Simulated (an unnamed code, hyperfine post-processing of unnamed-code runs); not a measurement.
# A contact shift by hand: 7Li in Li3MnPCO7

A spin-polarised calculation (DFT, PBEsol+U, plane-wave PAW, default files (PAW set soft_2), collinear spin, scalar-relativistic; the unnamed code) with all Mn moments parallel (S = 2.5 each) puts a spin density ρ↑ − ρ↓ of 0.002089 e/Å³, counted along the moments, at one Li nucleus (3 Mn through links of 97° (1), 111° (1) and 126° (1)). Take g = 2, spin-only moments and Θ = 0 K (a pure Curie law); γ/2π of 7Li is 16.5483 MHz/T.

**Task.** Find the contact field, the hyperfine constant and the contact shift at 340 K and 250 K, supposing that the crystal is a paramagnet with these local moments at both.

1. A spin density ρ_s carries a moment density μB ρ_s, and the contact field is B_c = (2μ₀/3) μB ρ_s. For 1 e/Å³ that is 7.769 T, so B_c = 0.01623 T.

2. With H = A S·I summed over the ions, A = γB_c/(2πS) = 16.5483 × 0.01623 / 2.5 = 0.107 MHz.

3. In a field B0 the paramagnet reaches only a fraction of saturation, M/M_sat = g μB (S + 1) B0 / [3 k_B (T − Θ)]. At 340 K this is 4.6098e-03 per tesla, or 1.08 % at 2.35 T.

4. The shift is that fraction of B_c over B0, so B0 drops out: δ = 0.01623 × 4.6098e-03 × 10⁶ = 75 ppm at 340 K.

5. At 250 K it scales by (340 − Θ)/(250 − Θ) = 1.360, to 102 ppm.

6. The sign says that the spin at the nucleus is parallel to the Mn moments, as where half-filled orbitals delocalise onto the site. Over this level and the 2 others of the session's ladder with the same moment and an open gap (any hybrids aside), the field runs from 0.0146 to 0.0177 T. Orbital and pseudocontact parts are not included.

The run (unnamed code, SCF and fields at the nuclei, PBEsol+U, spin-polarised, Li3MnPCO7, 26 atoms, k-mesh 4×3×3, cutoff 420 eV) took 46 s on 4 threads of Arm Neoverse V1, shared host.

[Hosts, paths, dates, database ids (printed as entryN), source tags and the programs' standing remarks are cut or masked in the printed files.]
